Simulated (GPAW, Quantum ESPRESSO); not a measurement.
## Ca3GeO (Pm-3m): the O K absorption edge

Aim: the O K edge of Ca3GeO (Pm-3m) by two routes, a Lanczos recursion (XSpectra) and a sum over empty bands (GPAW), to see which features are robust.

Program: Quantum ESPRESSO 7.5. Level of theory: core-hole supercells, plane-wave PAW LDA (first program; GPAW 26.7.0 follows as the second). Results are calculated unless marked as measured.

## (1) The structure

It takes space group Pm-3m (No. 221, cubic). Conventional cell: a = 4.728 Å, b = 4.728 Å, c = 4.728 Å, α = 90.00°, β = 90.00°, γ = 90.00°. Nearest to Ge lie 12 Ca at 3.34 Å. Nearest to Ca lie 2 O at 2.36 Å. Nearest to O lie 6 Ca at 2.36 Å. Farther neighbours and most contacts between anions are not listed.

## (2) The field without a hole (Quantum ESPRESSO)

A plain self-consistent run shows whether there is a gap, which decides the set-up of the core-hole run.

The PAW data sets are made with ld1.x, with reconstruction data.

scf.in

```
&control
   calculation='scf', prefix='x', pseudo_dir='../pp', outdir='tmp', tprnfor=.true.
/
&system
   ibrav=0, nat=5, ntyp=3, nbnd=24
   ecutwfc=50, ecutrho=360
   occupations='smearing', smearing='mv', degauss=0.015
/
&electrons
   conv_thr=5.0e-08, electron_maxstep=120
   mixing_beta=0.5
/
ATOMIC_SPECIES
Ge 1.0 Ge.lda-n-kjpaw.UPF
Ca 1.0 Ca.lda-spn-kjpaw.UPF
O3 1.0 O.lda-n-kjpaw.UPF
CELL_PARAMETERS angstrom
  4.72800000 0.00000000 0.00000000
  0.00000000 4.72800000 0.00000000
  0.00000000 0.00000000 4.72800000
ATOMIC_POSITIONS crystal
Ge   0.00000000 0.00000000 0.00000000
Ca   0.50000000 0.00000000 0.50000000
Ca   0.00000000 0.50000000 0.50000000
Ca   0.50000000 0.50000000 0.00000000
O3   0.50000000 0.50000000 0.50000000
K_POINTS automatic
6 6 6 0 0 0
```

Command:

```console
$ OMP_NUM_THREADS=1 mpirun --oversubscribe --bind-to none -np 4 pw.x -nk 4 -in scf.in > scf.out
```

The log of the run:

```text
     [... banner and references ...]
using ibrav=0 with symmetry is DISCOURAGED, use correct ibrav instead

     G-vector sticks info
     --------------------

     Using Slab Decomposition

     bravais-lattice index     =            0
     lattice parameter (alat)  =       8.9346  a.u.
     unit-cell volume          =     713.2290 (a.u.)^3
     number of atoms/cell      =            5
     number of atomic types    =            3
     number of electrons       =        40.00
     number of Kohn-Sham states=           24
     kinetic-energy cutoff     =      50.0000  Ry
     charge density cutoff     =     360.0000  Ry
     scf convergence threshold =      5.0E-08
     mixing beta               =       0.5000
     number of iterations used =            8  plain     mixing
     Exchange-correlation= SLA  PZ   NOGX NOGC
                           (   1   1   0   0   0   0   0)

     celldm(1)=   8.934625  celldm(2)=   0.000000  celldm(3)=   0.000000
     celldm(4)=   0.000000  celldm(5)=   0.000000  celldm(6)=   0.000000

     crystal axes: (cart. coord. in units of alat)
               a(1) = (   1.000000   0.000000   0.000000 )
               a(2) = (   0.000000   1.000000   0.000000 )
               a(3) = (   0.000000   0.000000   1.000000 )

     reciprocal axes: (cart. coord. in units 2 pi/alat)
               b(1) = (  1.000000  0.000000  0.000000 )
               b(2) = (  0.000000  1.000000  0.000000 )
               b(3) = (  0.000000  0.000000  1.000000 )

     PseudoPot. #1 for Ge:     Pseudo is Projector augmented-wave + core cor, Zval =  4.0

     PseudoPot. #2 for Ca:     Pseudo is Projector augmented-wave + core cor, Zval = 10.0

     ../pp/O.lda-n-kjpaw.UPF
     Pseudo is Projector augmented-wave + core cor, Zval =  6.0
     Shape of augmentation charge: PSQ
     Using radial grid of 1095 points,  4 beta functions with:
                l(1) =   0
                l(2) =   0
                l(3) =   1
                l(4) =   1
     Q(r) pseudized with 0 coefficients

     atomic species   valence    mass     pseudopotential
     Ge                4.00     1.00000     Ge( 1.00)
     Ca               10.00     1.00000     Ca( 1.00)
     O3                6.00     1.00000     O ( 1.00)

     48 Sym. Ops., with inversion, found

   Cartesian axes

     site n.     atom                  positions (alat units)
         1        Ge     tau(   1) = (   0.0000000   0.0000000   0.0000000  )
         2        Ca     tau(   2) = (   0.5000000   0.0000000   0.5000000  )
         3        Ca     tau(   3) = (   0.0000000   0.5000000   0.5000000  )
         4        Ca     tau(   4) = (   0.5000000   0.5000000   0.0000000  )
         5        O3     tau(   5) = (   0.5000000   0.5000000   0.5000000  )

     number of k points=    20  Marzari-Vanderbilt smearing, width (Ry)=  0.0150
                       cart. coord. in units 2pi/alat
        k(    1) = (   0.0000000   0.0000000   0.0000000), wk =   0.0092593
        k(    2) = (   0.0000000   0.0000000   0.1666667), wk =   0.0555556
        k(    3) = (   0.0000000   0.0000000   0.3333333), wk =   0.0555556
        k(    4) = (   0.0000000   0.0000000  -0.5000000), wk =   0.0277778
        k(    5) = (   0.0000000   0.1666667   0.1666667), wk =   0.1111111
[...]
k(   18) = (   0.3333333   0.3333333  -0.5000000), wk =   0.1111111
        k(   19) = (   0.3333333  -0.5000000  -0.5000000), wk =   0.0555556
        k(   20) = (  -0.5000000  -0.5000000  -0.5000000), wk =   0.0092593

     Dense  grid:    82057 G-vectors     FFT dimensions: (  54,  54,  54)

     Smooth grid:    34049 G-vectors     FFT dimensions: (  45,  45,  45)

     Initial potential from superposition of free atoms

     starting charge      39.9868, renormalised to      40.0000
     Starting wfcs are   32 randomized atomic wfcs
     Checking if some PAW data can be deallocated...

[...]
estimated scf accuracy    <       0.00359126 Ry

[...]
c_bands:  2 eigenvalues not converged
     c_bands:  1 eigenvalues not converged
[...]
total energy              =    -589.92885522 Ry
[...]
iteration # 11     ecut=    50.00 Ry     beta= 0.50
     Davidson diagonalization with overlap
     ethr =  2.02E-08,  avg # of iterations =  1.8

     total energy              =    -589.92884724 Ry
     estimated scf accuracy    <       0.00001890 Ry

     iteration # 12     ecut=    50.00 Ry     beta= 0.50
     Davidson diagonalization with overlap
     ethr =  2.02E-08,  avg # of iterations =  4.1

     total energy              =    -589.92884996 Ry
     estimated scf accuracy    <       0.00000026 Ry

     iteration # 13     ecut=    50.00 Ry     beta= 0.50
     Davidson diagonalization with overlap
     ethr =  6.47E-10,  avg # of iterations =  7.6

     End of self-consistent calculation

          k = 0.0000 0.0000 0.0000 (  4337 PWs)   bands (ev):

   -32.6537 -32.5361 -32.5361 -14.1656 -14.1656 -14.1656 -13.8266 -13.8266
   -13.8266 -13.6900 -13.6900 -13.6900 -10.5806   0.1465   3.9596   3.9596
     3.9596   8.2312   8.2312   8.3375   8.3375   8.3375   8.8665   8.8665

          k = 0.0000 0.0000 0.1667 (  4248 PWs)   bands (ev):

   -32.6466 -32.5428 -32.5360 -14.1716 -14.1476 -14.1476 -13.8328 -13.8328
   -13.8292 -13.7577 -13.7019 -13.7019 -10.4532   0.2483   3.6964   3.9257
[...]
k = 0.0000 0.0000 0.3333 (  4228 PWs)   bands (ev):

[...]
k = 0.0000 0.0000-0.5000 (  4220 PWs)   bands (ev):

[...]
k = 0.0000 0.1667 0.1667 (  4250 PWs)   bands (ev):

[...]
k = 0.0000 0.1667 0.3333 (  4246 PWs)   bands (ev):

[...]
k = 0.0000 0.1667-0.5000 (  4254 PWs)   bands (ev):

[...]
k = 0.0000 0.3333 0.3333 (  4254 PWs)   bands (ev):

[...]
k = 0.0000 0.3333-0.5000 (  4274 PWs)   bands (ev):

[...]
k = 0.0000-0.5000-0.5000 (  4260 PWs)   bands (ev):

[...]
k = 0.1667 0.1667 0.1667 (  4235 PWs)   bands (ev):

[...]
k = 0.1667 0.1667 0.3333 (  4251 PWs)   bands (ev):

[...]
k = 0.1667 0.1667-0.5000 (  4268 PWs)   bands (ev):

[...]
k = 0.1667 0.3333 0.3333 (  4258 PWs)   bands (ev):

[...]
k = 0.1667 0.3333-0.5000 (  4276 PWs)   bands (ev):

[...]
k = 0.1667-0.5000-0.5000 (  4252 PWs)   bands (ev):

[...]
k = 0.3333 0.3333 0.3333 (  4296 PWs)   bands (ev):

[...]
k = 0.3333 0.3333-0.5000 (  4258 PWs)   bands (ev):

[...]
k = 0.3333-0.5000-0.5000 (  4256 PWs)   bands (ev):

[...]
k =-0.5000-0.5000-0.5000 (  4272 PWs)   bands (ev):

   -32.5733 -32.5733 -32.5733 -14.9459 -14.0761 -14.0761 -14.0761 -13.6893
   -13.6893 -13.6803 -13.6803 -13.6803  -9.3565   0.8646   2.6007   2.6007
     2.6007   6.8300   6.8300   6.8300   9.2885   9.2885   9.2885  10.8933

     the Fermi energy is     8.2837 ev

!    total energy              =    -589.92885027 Ry
     total all-electron energy =     -8414.881138 Ry
     estimated scf accuracy    <       0.00000002 Ry
     smearing contrib. (-TS)   =       0.00008225 Ry
     internal energy E=F+TS    =    -589.92893252 Ry

     The total energy is F=E-TS. E is the sum of the following terms:
     one-electron contribution =    -108.10046368 Ry
     hartree contribution      =      69.02262461 Ry
     xc contribution           =     -50.12756250 Ry
     ewald contribution        =    -174.72197603 Ry
     one-center paw contrib.   =    -326.00155491 Ry

     convergence has been achieved in  13 iterations

     Forces acting on atoms (cartesian axes, Ry/au):

     atom    1 type  1   force =     0.00000000    0.00000000    0.00000000
     atom    2 type  2   force =     0.00000000    0.00000000    0.00000000
     atom    3 type  2   force =     0.00000000    0.00000000    0.00000000
     atom    4 type  2   force =     0.00000000    0.00000000    0.00000000
     atom    5 type  3   force =     0.00000000    0.00000000    0.00000000

     Total force =     0.000000     Total SCF correction =     0.000000

     XML data file, charge density, pseudopotentials, collected wavefunctions

=------------------------------------------------------------------------------=
   JOB DONE.
=------------------------------------------------------------------------------=
```

Elapsed: 22 s, on 4 MPI ranks of Arm Neoverse V1, shared host; peak memory 0.17 GiB.

Absorbing atoms carry a label of their own (element plus a letter or digit), as the spectrum program needs them as separate species.

The mesh shows no gap, so the system is treated as a metal and the core electron is put at the Fermi level (neutral cell).

## (3) Spectrum without a core hole, O atom 5 (Quantum ESPRESSO)

This cheap baseline ignores the attraction of the hole: it shows the absorber's empty states as they are in the ground state.

The absorber has 6 Ca at 2.36 Å (octahedral, site symmetry m-3m).

xspectra.in

```
&input_xspectra
   calculation='xanes_dipole', edge='K'
   prefix='x', outdir='tmp', xiabs=3, xe0=8.2837
   xonly_plot=.false., x_save_file='xanes.sav'
   xniter=3000, xcheck_conv=20, xerror=0.005
   xcoordcrys=.false., xepsilon(1)=1, xepsilon(2)=0, xepsilon(3)=0
/
&plot
   xnepoint=413, xemin=-10, xemax=45, terminator=.true., cut_occ_states=.true.
   xgamma=0.4
/
&pseudos
   filecore='../O.wfc'
/
&cut_occ
   cut_desmooth=0.1, cut_stepl=0.05, cut_stepu=0.05, cut_ierror=1e-5
/
6 6 6 0 0 0
```

Command:

```console
$ OMP_NUM_THREADS=1 mpirun --oversubscribe --bind-to none -np 4 xspectra.x -nk 4 -in xspectra.in > xspectra.out
```

The log of the run:

```text
     [... banner and references ...]
Reading input_file

     calculation: xanes_dipole

     xepsilon  [cartesian coordinates]:   1.000000   0.000000   0.000000

     xonly_plot: FALSE
        => complete calculation: Lanczos + spectrum plot

     filecore (core-wavefunction file): ../O.wfc

     main plot parameters:
        cut_occ_states: TRUE
        gamma_mode:  constant
        -> using xgamma [eV]:  0.40
        xemin [eV]: -10.00
        xemax [eV]:  45.00
        xnepoint:  413
        xe0 [eV]:   8.283700 (energy zero read in input file)

[...]
Results of STEP 1 successfully written in x_save_file
     x_save_file name:
     ->  xanes.sav
     x_save_file version:  2

     ... End STEP 1 ...

     ... Begin STEP 2 ...

     The spectrum is calculated using the following parameters:
        xe0 [eV]:    8.2837
        the occupied states are elimintate from the spectrum
        xemin [eV]: -10.00
        xemax [eV]:  45.00
        xnepoint:  413
        constant broadening parameter [eV]:    0.400
        Core level energy [eV]:  -543.1
         (from electron binding energy of neutral atoms in X-ray data booklet)

     Cross-section successfully written in xanes.dat

     ... End STEP 2 ...

                                END JOB XSpectra
```

It took 67 s on 4 MPI ranks; peak memory 0.14 GiB; 4.4 min of CPU time.

The O K spectrum, O atom 5, no core hole (energy from the energy zero of the input (xe0, at the border of filled and empty states); intensity scaled to a mean of 1 over the first 20 eV; the points at xe0, where the cut of filled states can leave a spike, are interpolated):

```csv
E (eV),intensity
-2.0,0.05
-1.4,0.07
-0.8,0.09
-0.2,0.15
0.4,0.26
1.0,0.67
1.6,1.26
2.2,1.29
2.8,1.06
3.4,1.17
4.0,0.98
4.6,1.47
5.2,2.27
5.8,2.63
6.4,2.01
7.0,1.32
7.6,1.45
8.2,1.77
8.8,1.01
9.4,0.55
10.0,0.50
10.6,0.56
11.2,0.48
11.8,0.55
12.4,0.63
13.0,0.71
13.6,0.70
14.2,0.91
14.8,1.01
15.4,0.95
16.0,0.90
16.6,0.75
17.2,0.63
17.8,0.56
18.4,0.73
19.0,0.86
19.6,0.67
20.2,0.59
20.8,0.72
21.4,0.92
22.0,1.12
22.6,0.90
23.2,0.68
23.8,0.76
24.4,1.10
25.0,0.97
25.6,0.94
26.2,0.78
26.8,0.66
27.4,0.75
28.0,0.81
28.6,0.81
29.2,0.79
29.8,0.63
30.4,0.73
31.0,0.76
31.6,0.67
```

Main maxima below 24 eV (height): 2.0 eV (1.32), 3.2 eV (1.20), 5.6 eV (2.66), 8.2 eV (1.79), 14.7 eV (1.02) and 22.0 eV (1.12). A K edge sees empty p states on the absorber.

## (4) Another broadening

The final state's lifetime shortens with energy, so measured features broaden above the edge; the saved Lanczos coefficients are redrawn with a width that grows.

xspectra_plot.in

```
&input_xspectra
   calculation='xanes_dipole', edge='K'
   prefix='x', outdir='tmp', xiabs=3, xe0=8.2837
   xonly_plot=.true., x_save_file='xanes.sav'
   xniter=3000, xcheck_conv=20, xerror=0.005
   xcoordcrys=.false., xepsilon(1)=1, xepsilon(2)=0, xepsilon(3)=0
/
&plot
   xnepoint=413, xemin=-10, xemax=45, terminator=.true., cut_occ_states=.true.
   gamma_mode='variable', gamma_energy(1)=4, gamma_energy(2)=25, gamma_value(1)=0.3, gamma_value(2)=2.5
/
&pseudos
   filecore='../O.wfc'
/
&cut_occ
   cut_desmooth=0.1, cut_stepl=0.05, cut_stepu=0.05, cut_ierror=1e-5
/
6 6 6 0 0 0
```

Command:

```console
$ OMP_NUM_THREADS=1 xspectra.x -in xspectra_plot.in > xspectra_plot.out
```

The log of the run:

```text
     [... banner and references ...]
Reading input_file
     -------------------------------------------------------------------------

     calculation: xanes_dipole

     xonly_plot: TRUE
        => only the spectrum plot

     main plot parameters:
        cut_occ_states: TRUE
        gamma_mode:  variable
        -> first, constant up to point ( 4.00, 0.30) [eV]
        -> then, linear up to point (25.00, 2.50) [eV]
        -> finally, constant up to xemax
        xemin [eV]: -10.00
        xemax [eV]:  45.00
        xnepoint:  413
[...]
xemin [eV]: -10.00
        xemax [eV]:  45.00
        xnepoint:  413
        energy-dependent broadening parameter:
         -> first, constant up to point ( 4.00, 0.30) [eV]
         -> then, linear up to point (25.00, 2.50) [eV]
         -> finally, constant up to xemax
        Core level energy [eV]:  -543.1
         (from electron binding energy of neutral atoms in X-ray data booklet)

     Cross-section successfully written in xanes.dat

     -------------------------------------------------------------------------
                                END JOB XSpectra
     -------------------------------------------------------------------------
[key lines of the parts left out:]
Fermi level [eV]:   8.4466
```

Run time: 2.7 s. Hardware: 1 MPI rank; peak memory 0.05 GiB.

With a Lorentzian half width 0.3 eV up to 4 eV, rising linearly to 2.5 eV at 25 eV, the maxima are 1.9 eV (1.40), 3.2 eV (1.28), 5.6 eV (2.53), 7.9 eV (1.48), 15.0 eV (0.83) and 22.4 eV (0.80).

## (5) Supercell without a hole, the energy reference (Quantum ESPRESSO)

The photon energy needs a difference of total energies, so the cell and mesh of the coming hole run are first run without a hole.

scf.in

```
&control
   calculation='scf', prefix='x', pseudo_dir='../pp', outdir='tmp', tprnfor=.true.
/
&system
   ibrav=0, nat=10, ntyp=3, nbnd=49
   ecutwfc=50, ecutrho=360
   occupations='smearing', smearing='mv', degauss=0.015
/
&electrons
   conv_thr=1.0e-07, electron_maxstep=120
   mixing_beta=0.5
/
ATOMIC_SPECIES
Ge 1.0 Ge.lda-n-kjpaw.UPF
Ca 1.0 Ca.lda-spn-kjpaw.UPF
O 1.0 O.lda-n-kjpaw.UPF
CELL_PARAMETERS angstrom
  4.72800000 0.00000000 4.72800000
  0.00000000 4.72800000 4.72800000
  -4.72800000 0.00000000 4.72800000
ATOMIC_POSITIONS crystal
Ge   0.00000000 0.00000000 0.00000000
Ge   0.50000000 0.00000000 0.50000000
Ca   0.50000000 0.00000000 0.00000000
Ca   0.00000000 0.00000000 0.50000000
Ca   0.00000000 0.50000000 0.00000000
Ca   0.50000000 0.50000000 0.50000000
Ca   0.00000000 0.50000000 0.50000000
Ca   0.50000000 0.50000000 0.00000000
O    0.25000000 0.50000000 0.75000000
O    0.75000000 0.50000000 0.25000000
K_POINTS automatic
5 5 5 0 0 0
```

Command:

```console
$ OMP_NUM_THREADS=1 mpirun --oversubscribe --bind-to none -np 4 pw.x -nk 4 -in scf.in > scf.out
```

The log of the run:

```text
     [... banner and references ...]
[banner, memory and clock lines left out]
Found identity + ( -0.5000  0.0000 -0.5000) symmetry
     This is a supercell, fractional translations are disabled
     using ibrav=0 with symmetry is DISCOURAGED, use correct ibrav instead

     G-vector sticks info

     bravais-lattice index     =            0
     lattice parameter (alat)  =      12.6355  a.u.
     unit-cell volume          =    1426.4580 (a.u.)^3
[...]
atom    1 type  1   force =     0.00000000   -0.00000000   -0.00000000
     atom    2 type  1   force =     0.00000000   -0.00000000    0.00000000
     atom    3 type  2   force =    -0.00000000    0.00000000   -0.00000000
[...]
atom    9 type  3   force =    -0.00000000    0.00000000   -0.00000000
     atom   10 type  3   force =     0.00000000    0.00000000    0.00000000

     Total force =     0.000000     Total SCF correction =     0.000000

     XML data file, charge density, pseudopotentials, collected wavefunctions
[key lines of the parts left out:]
!    total energy              =   -1179.85916523 Ry
the Fermi energy is     8.3332 ev
convergence has been achieved in  12 iterations
```

Elapsed: 60 s, on 4 MPI ranks; peak memory 0.32 GiB; 4 min of CPU time.

Reference energy: -228980.601 eV with the cores included.

(Continued in part 2 of 4.)

[Banner, clock and machine lines of the logs are left out without a mark of their own.]

[Logs are printed without paths, hosts, clocks, repeated set-up lines and the standing remarks that a program may print on its own settings, such as how far it seeks lower states.]

[Hosts, paths, dates, database ids (printed as entryN), source tags and the programs' standing remarks are cut or masked in the printed files.]

[Lists of maxima count a maximum above −3 eV only where it reaches 4 % of the highest in the window and stands out from its surroundings by 2 % of it (1.5 % where it reaches 55 %); shoulders and weaker maxima are passed over, and of the rest the first, up to two pre-edge ones and the few strongest are named.]
